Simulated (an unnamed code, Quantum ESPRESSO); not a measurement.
## Monolayer H-MoSe2: surface electronic structure

Wanted: the bands by layer, the work function or ionisation potential, and valence spectra of monolayer H-MoSe2.

What experiments report for this system:
- Band energy, valence band maximum at K minus that at Gamma: 0.44 eV (micro-ARPES; exfoliated monolayer, graphene cap, graphite support; 110 K; Monolayer on graphite with graphene cap; analyzer energy resolution about 50 meV). “Determination of band offsets, hybridization, and exciton binding in 2D semiconductor heterostructures”, 2017, pmc:5298850.
- Spin–orbit splitting, valence band splitting at K: 180 meV (ARPES (earlier work); monolayer MoSe2; rounded literature value quoted for comparison). Quoted in “Electronic Structure, Surface Doping, and Optical Response in Epitaxial WSe2 Thin Films”, 2016, arxiv:1603.06308.
- Band energy, STS feature V4 (band 3 near Gamma), depth below VBM: 1.42 eV (STS dI/dV peak; MBE ~0.8 ML film on epitaxial bilayer graphene; 5 K; STS peak assigned to band 3 by comparison with ARPES, whose printed band 3 value (1.08 eV) does not match). “Observation of giant bandgap renormalization and excitonic effects in a monolayer transition metal dichalcogenide semiconductor”, 2014, arxiv:1404.2331.

Main program and level: the unnamed code and Quantum ESPRESSO 7.5; DFT, PBEsol, plane-wave PAW, default files, scalar-relativistic, in the first sound run; inputs show where later runs differ.

## (1) The starting structure

The cell holds 3 atoms: 2 Se and 1 Mo. Its edges and angles: a = 3.292 Å, b = 3.292 Å, c = 18.226 Å, α = 90.0°, β = 90.0°, γ = 120.0°. It derives from MoSe2. How the cell was made: sheets cut from a layered crystal; 1 sheet. Regions: L1, 1 atom (1 Se); L2, 1 atom (1 Mo); L3, 1 atom (1 Se). Vacuum lies along c.

## (2) Relaxing the atoms

Levels and vacuum steps follow bond lengths, so the atoms are relaxed first. A dispersion term is on.

input.yaml

```yaml
crystal:
  lattice:
    - [3.292001893, 0.0, 0.0]
    - [-1.646000946, 2.850957268, 0.0]
    - [0.0, 0.0, 18.2255359994]
  atoms:
    - { symbol: Se, position: [0.0, 0.0, 0.588489469] }
    - { symbol: Mo, position: [0.333333333, 0.666666667, 0.499822666] }
    - { symbol: Se, position: [0.0, 0.0, 0.411510531] }
kpoints:
  mp_grid: { grid: [6, 6, 1] }
scf:
  occupations: { method: fermi_dirac, width: 0.02 }
  n_extra_bands: 8
hamiltonian:
  xc: pbesol
  pseudopotentials: { kind: paw }
  dispersion: d3bj
output:
  forces: true
  write_potential: true
  volumetric_format: []
relax:
  f_tol: 0.03
  max_steps: 45
  cell: { fix: [c, alpha, beta] }
```

Run with:

```sh
$ dft run input.yaml --threads 4 --pin off --max-ram 12288MiB --backend cpu --events-out ev --progress --plain --runs-dir out
```

Numbers of over 12 decimals in the logs are rounded to 6 here.

The program printed:

```text
scf.n_extra_bands = 8 over 23 filled bands (N_el = 46.0): the run solves 31 bands
Engine: dft, x86_64-unknown-linux-gnu
Pseudopotentials: kind: paw
Pseudopotential: Se, paw, valence charge 16, recommended cutoff 420 eV (normal), Se.paw
Pseudopotential: Mo, paw, valence charge 14, recommended cutoff 420 eV (normal), Mo.paw
Functional definition: PBEsol
  exchange = pbesol_x
  correlation = pbesol_c
Crystal: 3 atoms, lattice volume = 171.053 Å³
Basis set: ecut = 420 eV, 3397 PW (Γ), exchange–correlation on 48×48×250 points (8 copies of the dense FFT grid, shifted against one another)
Bands: 31, of which v1, the nominal top of the filled ones, is band 23 counted from 1 (22 counted from 0)
Symmetry: 6 space group operations
Space group: P3m1 (ITA 156), of the structure as read, at distance tolerance 5.6e-5 Å
k-points: 7 of 36 (time reversal used)
Non-local potential: Se, projectors of the file, l = 0: 2, l = 1: 2, l = 2: 3, l = 3: 1
Non-local potential: Mo, projectors of the file, l = 0: 3, l = 1: 2, l = 2: 2, l = 3: 1
PAW form: soft (Blöchl's): semilocal exchange-correlation on the pseudo side does not see the compensation charge
PAW frozen core: Se, regenerated for the run's functional, and the local potential with it (the file was generated under x = pbe(κ = 0.804, μ = 0.219515), c = pbe(β = 0.066725))
PAW frozen core: Mo, regenerated for the run's functional, and the local potential with it (the file was generated under x = pbe(κ = 0.804, μ = 0.219515), c = pbe(β = 0.066725))
PAW one-centre angular grid: Se, 590 points (default); XC on 64 Gauss nodes
PAW one-centre angular grid: Mo, 590 points (default); XC on 64 Gauss nodes
Initial density: superposition of atomic densities (neutral atoms: chi_scale 0, normalization atom), corrected by the library's trained network
Initial wavefunctions: pseudopotential atomic-orbital guess
Functional: x = pbesol(κ = 0.804, μ = 0.123457), c = pbesol(β = 0.046)
SCF iter   1: F=—  HF=-15748.803768 eV  |F-HF|=—  |Δ(HF+E_count)|=         —  Δρ=3.26e-3  dr2=7.09e-3  ethr=1.77e-3  ⟨swp⟩=9.1  Hψ=1084  notcnv=0
preconditioner: auto → none  [insulator: Δε(μ)=1.448 eV  Ē_g=10.135 eV  σ=0.020 eV  W_gap=1.00  n_scr=12 (ndim 8)  ℏωp=12.0 eV  f_vac=0.639  D(μ)=0.00/eV (n_scr^D=0)  ε∞_Penn≈2.4]
SCF iter   2: F=—  HF=-15748.806021 eV  |F-HF|=—  |Δ(HF+E_count)|=   2.25e-3  Δρ=1.75e-3  dr2=3.65e-3  ethr=1.54e-5  ⟨swp⟩=4.0  Hψ=568  notcnv=0  defer=25
SCF iter   3: F=—  HF=-15748.809955 eV  |F-HF|=—  |Δ(HF+E_count)|=   3.93e-3  Δρ=2.05e-3  dr2=2.21e-2  ethr=7.93e-6  ⟨swp⟩=2.0  Hψ=303  notcnv=0  defer=25  recentre
SCF iter   4: F=—  HF=-15748.807351 eV  |F-HF|=—  |Δ(HF+E_count)|=   2.60e-3  Δρ=4.79e-4  dr2=1.70e-4  ethr=7.93e-6  ⟨swp⟩=2.0  Hψ=273  notcnv=0  defer=25
SCF iter   5: F=—  HF=-15748.807599 eV  |F-HF|=—  |Δ(HF+E_count)|=   2.48e-4  Δρ=2.53e-4  dr2=1.03e-3  ethr=3.70e-7  ⟨swp⟩=3.4  Hψ=435  notcnv=0  defer=25
SCF iter   6: F=—  HF=-15748.807497 eV  |F-HF|=—  |Δ(HF+E_count)|=   1.02e-4  Δρ=3.99e-5  dr2=4.36e-6  ethr=3.70e-7  ⟨swp⟩=2.0  Hψ=250  notcnv=0  defer=25
SCF iter   7: F=—  HF=-15748.807383 eV  |F-HF|=—  |Δ(HF+E_count)|=   1.14e-4  Δρ=1.35e-5  dr2=2.02e-7  ethr=9.47e-9  ⟨swp⟩=2.3  Hψ=261  notcnv=0  defer=25
SCF iter   8: F=-15748.807383 eV  HF=-15748.807383 eV  |F-HF|=1.97e-8  |Δ(HF+E_count)|=   9.94e-8  Δρ=3.16e-6  dr2=1.32e-8  ethr=2.17e-10  ⟨swp⟩=10.9  Hψ=1440  notcnv=0
SCF 1 converged in 8 iterations: F = -15748.807383 eV  dr2 = 1.32e-8
  greatest PAW one-centre occupation: 1.000 electrons in one spin orbital (limit 2), on the Se atom at site 2 (counted from 0), in its partial waves of l = 2
relax step   1: F+E_penalty+E_count = -15748.80738305 eV  Δ(F+E_penalty+E_count) = +0.000e0 eV  max|allowed force component| = 7.367e-1 eV/Å  Δτ_max = 0.0000 Å  P = +0.300 GPa  Ω = 171.053 Å³  fix = [c, alpha, beta]  reactions: c +2.066 GPa  (8 SCF iters, dr2 threshold 1.00e-7 eV, accepted)
Crystal: 3 atoms, lattice volume = 158.072 Å³
Basis set: ecut = 420 eV, 3037 PW (Γ), exchange–correlation on 48×48×250 points (8 copies of the dense FFT grid, shifted against one another)
Initial density: handed on by an earlier stage of this run
Initial wavefunctions: those handed on with the density
iter 1 solved again at ethr=1.36e-4 eV; its pass at ethr=3.10e-3 eV (dr2=6.27e-2 eV) is discarded
SCF iter   1: F=—  HF=-15748.777937 eV  |F-HF|=—  |Δ(HF+E_count)|=         —  Δρ=6.35e-3  dr2=6.45e-2  ethr=1.36e-4  ⟨swp⟩=2.4  Hψ=1299  notcnv=0
preconditioner: auto → none  [insulator: Δε(μ)=1.295 eV  Ē_g=10.131 eV  σ=0.020 eV  W_gap=1.00  n_scr=12 (ndim 8)  ℏωp=12.5 eV  f_vac=0.620  D(μ)=0.00/eV (n_scr^D=0)  ε∞_Penn≈2.5]
SCF iter   2: F=—  HF=-15748.760872 eV  |F-HF|=—  |Δ(HF+E_count)|=   1.71e-2  Δρ=3.05e-3  dr2=1.50e-2  ethr=1.36e-4  ⟨swp⟩=4.0  Hψ=396  notcnv=0
SCF iter   3: F=—  HF=-15748.767040 eV  |F-HF|=—  |Δ(HF+E_count)|=   6.17e-3  Δρ=3.46e-3  dr2=7.80e-2  ethr=3.27e-5  ⟨swp⟩=3.3  Hψ=419  notcnv=0  defer=1  recentre
SCF iter   4: F=—  HF=-15748.759035 eV  |F-HF|=—  |Δ(HF+E_count)|=   8.01e-3  Δρ=1.33e-3  dr2=4.12e-3  ethr=3.27e-5  ⟨swp⟩=3.3  Hψ=359  notcnv=0  defer=6
SCF iter   5: F=—  HF=-15748.759556 eV  |F-HF|=—  |Δ(HF+E_count)|=   5.21e-4  Δρ=8.70e-4  dr2=9.10e-3  ethr=8.95e-6  ⟨swp⟩=2.6  Hψ=298  notcnv=0  defer=10
SCF iter   6: F=—  HF=-15748.758697 eV  |F-HF|=—  |Δ(HF+E_count)|=   8.59e-4  Δρ=2.38e-4  dr2=4.61e-5  ethr=8.95e-6  ⟨swp⟩=2.1  Hψ=281  notcnv=0  defer=13
SCF iter   7: F=—  HF=-15748.758581 eV  |F-HF|=—  |Δ(HF+E_count)|=   1.16e-4  Δρ=5.30e-5  dr2=3.83e-6  ethr=1.00e-7  ⟨swp⟩=2.4  Hψ=376  notcnv=0  defer=13
SCF iter   8: F=-15748.758580 eV  HF=-15748.758580 eV  |F-HF|=1.63e-8  |Δ(HF+E_count)|=   1.37e-6  Δρ=2.11e-5  dr2=2.53e-7  ethr=6.52e-10  ⟨swp⟩=9.7  Hψ=1721  notcnv=0
SCF 2 converged in 8 iterations: F = -15748.758580 eV  dr2 = 2.53e-7
  greatest PAW one-centre occupation: 1.000 electrons in one spin orbital (limit 2), on the Se atom at site 0 (counted from 0), in its partial waves of l = 2
relax step   2: F+E_penalty+E_count = -15748.75857953 eV  Δ(F+E_penalty+E_count) = +4.880e-2 eV  max|allowed force component| = 9.718e-1 eV/Å  Δτ_max = 0.1458 Å  P = -0.585 GPa  Ω = 158.072 Å³  energy of the carried Pulay correction = +6.376e-4 eV  fix = [c, alpha, beta]  (8 SCF iters, dr2 threshold 3.00e-7 eV, rejected (line search))
Crystal: 3 atoms, lattice volume = 165.502 Å³
Basis set: ecut = 420 eV, 3313 PW (Γ), exchange–correlation on 48×48×250 points (8 copies of the dense FFT grid, shifted against one another)
iter 1 solved again at ethr=5.00e-5 eV; its pass at ethr=3.10e-3 eV (dr2=2.30e-2 eV) is discarded
SCF iter   1: F=—  HF=-15748.865140 eV  |F-HF|=—  |Δ(HF+E_count)|=         —  Δρ=3.83e-3  dr2=2.46e-2  ethr=5.00e-5  ⟨swp⟩=3.1  Hψ=1270  notcnv=0
preconditioner: auto → none  [insulator: Δε(μ)=1.561 eV  Ē_g=10.058 eV  σ=0.020 eV  W_gap=1.00  n_scr=12 (ndim 8)  ℏωp=12.2 eV  f_vac=0.634  D(μ)=0.00/eV (n_scr^D=0)  ε∞_Penn≈2.5]
SCF iter   2: F=—  HF=-15748.860636 eV  |F-HF|=—  |Δ(HF+E_count)|=   4.50e-3  Δρ=2.41e-3  dr2=1.74e-2  ethr=5.00e-5  ⟨swp⟩=2.6  Hψ=352  notcnv=0
SCF iter   3: F=—  HF=-15748.862573 eV  |F-HF|=—  |Δ(HF+E_count)|=   1.94e-3  Δρ=2.53e-3  dr2=3.55e-2  ethr=3.79e-5  ⟨swp⟩=3.1  Hψ=364  notcnv=0
SCF iter   4: F=—  HF=-15748.858345 eV  |F-HF|=—  |Δ(HF+E_count)|=   4.23e-3  Δρ=7.35e-4  dr2=5.10e-4  ethr=3.79e-5  ⟨swp⟩=2.6  Hψ=313  notcnv=0
SCF iter   5: F=—  HF=-15748.858427 eV  |F-HF|=—  |Δ(HF+E_count)|=   8.24e-5  Δρ=2.73e-4  dr2=1.03e-3  ethr=1.11e-6  ⟨swp⟩=2.6  Hψ=435  notcnv=0  defer=7
SCF iter   6: F=—  HF=-15748.858321 eV  |F-HF|=—  |Δ(HF+E_count)|=   1.07e-4  Δρ=1.11e-4  dr2=2.50e-5  ethr=1.11e-6  ⟨swp⟩=2.0  Hψ=260  notcnv=0  defer=7
SCF iter   7: F=—  HF=-15748.858306 eV  |F-HF|=—  |Δ(HF+E_count)|=   1.40e-5  Δρ=2.01e-5  dr2=7.59e-7  ethr=5.44e-8  ⟨swp⟩=2.1  Hψ=267  notcnv=0  defer=7
SCF iter   8: F=—  HF=-15748.858195 eV  |F-HF|=—  |Δ(HF+E_count)|=   1.12e-4  Δρ=5.46e-6  dr2=2.70e-8  ethr=1.65e-9  ⟨swp⟩=2.0  Hψ=346  notcnv=0  defer=7
SCF iter   9: F=—  HF=-15748.858195 eV  |F-HF|=—  |Δ(HF+E_count)|=   8.45e-9  Δρ=1.61e-6  dr2=1.88e-9  ethr=5.86e-11  ⟨swp⟩=2.6  Hψ=357  notcnv=0  defer=7
SCF iter  10: F=—  HF=-15748.858195 eV  |F-HF|=—  |Δ(HF+E_count)|=  8.13e-10  Δρ=2.03e-7  dr2=7.12e-11  ethr=4.09e-12  ⟨swp⟩=2.0  Hψ=261  notcnv=0  defer=7
SCF iter  11: F=-15748.858195 eV  HF=-15748.858195 eV  |F-HF|=1.27e-11  |Δ(HF+E_count)|=  1.46e-11  Δρ=5.42e-8  dr2=6.28e-12  ethr=1.00e-12  ⟨swp⟩=7.9  Hψ=1031  notcnv=0
SCF 3 converged in 11 iterations: F = -15748.858195 eV  dr2 = 6.28e-12
relax step   3: F+E_penalty+E_count = -15748.85819479 eV  Δ(F+E_penalty+E_count) = -5.081e-2 eV  max|allowed force component| = 5.649e-2 eV/Å  Δτ_max = 0.0617 Å  P = -0.149 GPa  Ω = 165.502 Å³  energy of the carried Pulay correction = +2.666e-4 eV  fix = [c, alpha, beta]  reactions: c -0.193 GPa  (11 SCF iters, accepted)
[...]
relax step   4: F+E_penalty+E_count = -15748.85843508 eV  Δ(F+E_penalty+E_count) = -2.403e-4 eV  max|allowed force component| = 5.375e-3 eV/Å  Δτ_max = 0.0021 Å  P = -0.016 GPa  Ω = 165.259 Å³  energy of the carried Pulay correction = +2.785e-4 eV  fix = [c, alpha, beta]  reactions: c -0.029 GPa  (4 SCF iters, dr2 threshold 1.99e-7 eV, accepted)
Initial wavefunctions: pseudopotential atomic-orbital guess (no wavefunctions were taken with the density)
iter 1 solved again at ethr=1.57e-7 eV; its pass at ethr=3.10e-3 eV (dr2=7.22e-5 eV) is discarded
SCF iter   1: F=—  HF=-15748.858276 eV  |F-HF|=—  |Δ(HF+E_count)|=         —  Δρ=2.32e-5  dr2=2.80e-7  ethr=1.57e-7  ⟨swp⟩=4.6  Hψ=1774  notcnv=0
preconditioner: auto → none  [insulator: Δε(μ)=1.588 eV  Ē_g=10.128 eV  σ=0.020 eV  W_gap=1.00  n_scr=12 (ndim 8)  ℏωp=12.3 eV  f_vac=0.633  D(μ)=0.00/eV (n_scr^D=0)  ε∞_Penn≈2.5]
SCF iter   2: F=—  HF=-15748.858154 eV  |F-HF|=—  |Δ(HF+E_count)|=   1.22e-4  Δρ=1.55e-5  dr2=1.65e-6  ethr=6.09e-10  ⟨swp⟩=3.0  Hψ=407  notcnv=0
SCF iter   3: F=—  HF=-15748.858154 eV  |F-HF|=—  |Δ(HF+E_count)|=   1.53e-7  Δρ=1.53e-5  dr2=2.96e-6  ethr=6.09e-10  ⟨swp⟩=3.1  Hψ=317  notcnv=0
SCF iter   4: F=—  HF=-15748.858154 eV  |F-HF|=—  |Δ(HF+E_count)|=   2.95e-7  Δρ=4.66e-6  dr2=3.29e-8  ethr=6.09e-10  ⟨swp⟩=2.0  Hψ=259  notcnv=0
SCF iter   5: F=—  HF=-15748.858154 eV  |F-HF|=—  |Δ(HF+E_count)|=   1.81e-9  Δρ=3.35e-6  dr2=1.88e-8  ethr=7.16e-11  ⟨swp⟩=2.0  Hψ=261  notcnv=0
SCF iter   6: F=—  HF=-15748.858154 eV  |F-HF|=—  |Δ(HF+E_count)|=  3.93e-10  Δρ=1.50e-6  dr2=2.70e-9  ethr=4.10e-11  ⟨swp⟩=1.4  Hψ=220  notcnv=0
SCF iter   7: F=—  HF=-15748.858154 eV  |F-HF|=—  |Δ(HF+E_count)|=  3.46e-10  Δρ=3.78e-7  dr2=2.04e-10  ethr=5.86e-12  ⟨swp⟩=2.0  Hψ=246  notcnv=0
SCF iter   8: F=-15748.858154 eV  HF=-15748.858154 eV  |F-HF|=5.46e-12  |Δ(HF+E_count)|=  3.46e-11  Δρ=6.96e-8  dr2=2.73e-12  ethr=1.00e-12  ⟨swp⟩=7.0  Hψ=1174  notcnv=0
SCF 5 converged in 8 iterations: F = -15748.858154 eV  dr2 = 2.73e-12
relax step   5: F+E_penalty+E_count = -15748.85815360 eV  Δ(F+E_penalty+E_count) = +2.815e-4 eV  max|allowed force component| = 5.374e-3 eV/Å  Δτ_max = 0.0000 Å  P = -0.015 GPa  Ω = 165.259 Å³  fix = [c, alpha, beta]  reactions: c -0.029 GPa  stress off target by 8.83e-3 GPa on what of the cell is left free  SCF on the basis re-selected at this cell (its energy is not comparable with the rows above)  (8 SCF iters)
basis re-selected at this cell: Δ(F+E_penalty+E_count) = +2.815e-4 eV, ΔP = +0.000 GPa vs the last step (what re-selecting the basis moved, of the pressure what is left beyond the Pulay correction that the steps carried, after the strain that the cell walked since its last selection, with what the two solves' SCF thresholds leave and, on support functions, any second-order correction that the steps lacked; it is no m [...]
WARN: The output density's exchange-correlation potential varies sharply where the density is thin. Do not read a vacuum level from v_tot or v_xc, or from such a field of the output density. On a cell that repeats whose density bears no net charge and no dipole along the vacuum's axis use v_es (v_loc + v_h of the components); under efield.dipole_correction with no amplitude use v_es + v_field, which holds any externa [...]
SCF converged after 8 iterations
Free energy (F): -15748.858154 eV
Harris-Foulkes:  -15748.858154 eV  (|F-HF|=5.46e-12)
Internal energy: -15748.858154 eV  (E = F + TS)
E sigma→0 (E₀):  -15748.858154 eV
Fermi energy:    1.787602 eV
--- Per-component energies (eV) ---
  E_band       = -1322.539913
  E_kinetic    = 681.388692
  E_local      = -38499.374608  (includes V_loc(G=0)·N_el)
  E_nonlocal   = -1039.943279
  E_hartree    = 18836.000989
  E_xc         = -390.629939
  E_vxc        = -426.671999  (∫ρ·V_xc dr)
  E_paw        = -6879.785379  (= ΣΔE_a)
  E_vpaw       = 290.060246  (= ΣTr[D̂ρ^β])
  E_aug_tail   = -0.001176  (compensation charges beyond the density's cutoff)
  E_ewald      = 11542.133227
  E_disp       = -0.872882  (pairwise vdW)
  E_core_change = 2.226200  (= ΣΔE_core)
  E_smearing   = -0.000000  (= −TS)
  E_closure    = 0.000000  (closes the sum)
  Σ components = -15748.858154   (vs F -15748.858154, Δ=0.00e0)
--- Forces (eV/Å), atoms counted from 1 ---
  atom   1  Se    -0.00000000     0.00000000    -0.00537384
  atom   2  Mo     0.00000000     0.00000000     0.00086136
  atom   3  Se    -0.00000000    -0.00000000     0.00451258
  max |Σ_I F_I| component: 8.90e-8 eV/Å
--- Stress (GPa, compression-positive) ---
       -0.008833       0.000000      -0.000000
        0.000000      -0.008833      -0.000000
       -0.000000      -0.000000      -0.028654
  P = ⅓ Tr σ = -0.0154 GPa (-0.154 kbar)
--- Band table (eV; the first three rows and the last of 7) ---
  k-point 0: bands = [... 19 lower, -1.0527, -0.0534, -0.0534, 0.5416, 4.0835, 4.0835, 4.3319, 4.3319, ... 4 higher]
  k-point 1: bands = [... 19 lower, -0.7000, -0.6217, -0.0375, 0.4071, 3.1184, 3.4704, 3.7988, 4.5668, ... 4 higher]
  k-point 2: bands = [... 19 lower, -1.4531, -0.7878, -0.1081, 0.1256, 2.9664, 3.1734, 4.1346, 5.0980, ... 4 higher]
  k-point 6: bands = [... 19 lower, -2.4385, -2.1148, -1.2420, 1.0048, 2.6900, 3.5192, 4.2881, 5.7154, ... 4 higher]
--- Relaxed structure (4 steps of the walk, 3 accepted, 1 SCFs on fresh bases) ---
  F+E_penalty+E_count = -15748.85815360 eV   max|allowed force component| = 5.374e-3 eV/Å   (the final SCF, on the basis selected at the relaxed cell)
  cell:  # Å, volume = 165.2585 Å³
    - [3.235761, -2.8374333982438515e-10, 0]
    - [-1.617881, 2.802251, 0]
    - [0, 0, 18.2255359994]
  atoms:
    - { symbol: Se, position: [-2.3377295269269616e-17, -1.2335811399084733e-17, 0.591648] }
    - { symbol: Mo, position: [0.333333, 0.666667, 0.499940] }
    - { symbol: Se, position: [-2.6013938666845623e-17, -1.2335811399084731e-17, 0.408235] }
```

It took 7.8 s on 4 threads of Intel Xeon at 2.70GHz, shared host; peak memory 0.51 GiB; 24 s of CPU time.

Step by step:

```tsv
step	energy less that of the first step (eV)	largest force component (eV/Å)	pressure (GPa)	volume (Å³)
1	0.0000	0.7367	0.30	171.05
2	0.0488	0.9718	-0.59	158.07
3	-0.0508	0.0565	-0.15	165.50
4	-0.0511	0.0054	-0.02	165.26
5*	-0.0508	0.0054	-0.02	165.26
```

Relaxation steps marked * repeat the geometry before them on a plane-wave basis chosen anew for their cell, so energy and pressure can jump there. Relaxation step 2 was tried and not accepted.

Forces are held to the 6 operations that the run works with; a distortion that breaks them can't arise in this run.

```tsv
cell as run	before	after	change
a (Å)	3.292	3.236	-1.7 %
b (Å)	3.292	3.236	-1.7 %
```

The atoms that moved most (Å, along periodic axes as changes of fractional coordinates times the final cell, across vacuum about the mean position):

```tsv
atom	dx	dy	dz	length
Se3	0.000	0.000	-0.060	0.060
Se1	0.000	0.000	0.058	0.058
```

Final coordinates:

```xyz
3
Lattice="3.2358 0.0000 0.0000 -1.6179 2.8023 0.0000 0.0000 0.0000 18.2255" Properties=species:S:1:pos:R:3
Se    0.0000    0.0000   10.7831
Mo    0.0000    1.8682    9.1117
Se    0.0000    0.0000    7.4403
```

A gap read on the k-mesh alone can miss the band edges.

This step gave:

```yaml
free_energy: -15748.8582 eV
fermi_energy: 1.788 eV
symmetry_operations: 6
pressure: -0.01544 GPa
gap_on_the_k_mesh: 1.588 eV
ionisation_potential_upper_face: 5.314 eV
upper_vacuum_level_less_the_lowest_empty_level_kohn_sham_affinity: 3.727 eV
ionisation_potential_lower_face: 5.314 eV
```

The relaxation ends with a largest force component of 0.0054 eV/Å.

[end of part 1 of 6]

[Logs are printed without paths, hosts, clocks, repeated set-up lines and the standing remarks that a program may print on its own settings, such as how far it seeks lower states.]

[Hosts, paths, dates, database ids (printed as entryN), source tags and the programs' standing remarks are cut or masked in the printed files.]

[Maps of the electrostatic potential energy from the unnamed code leave out the sawtooth potential of an applied field or a dipole correction, so their vacuum need not be flat; work functions include it.]
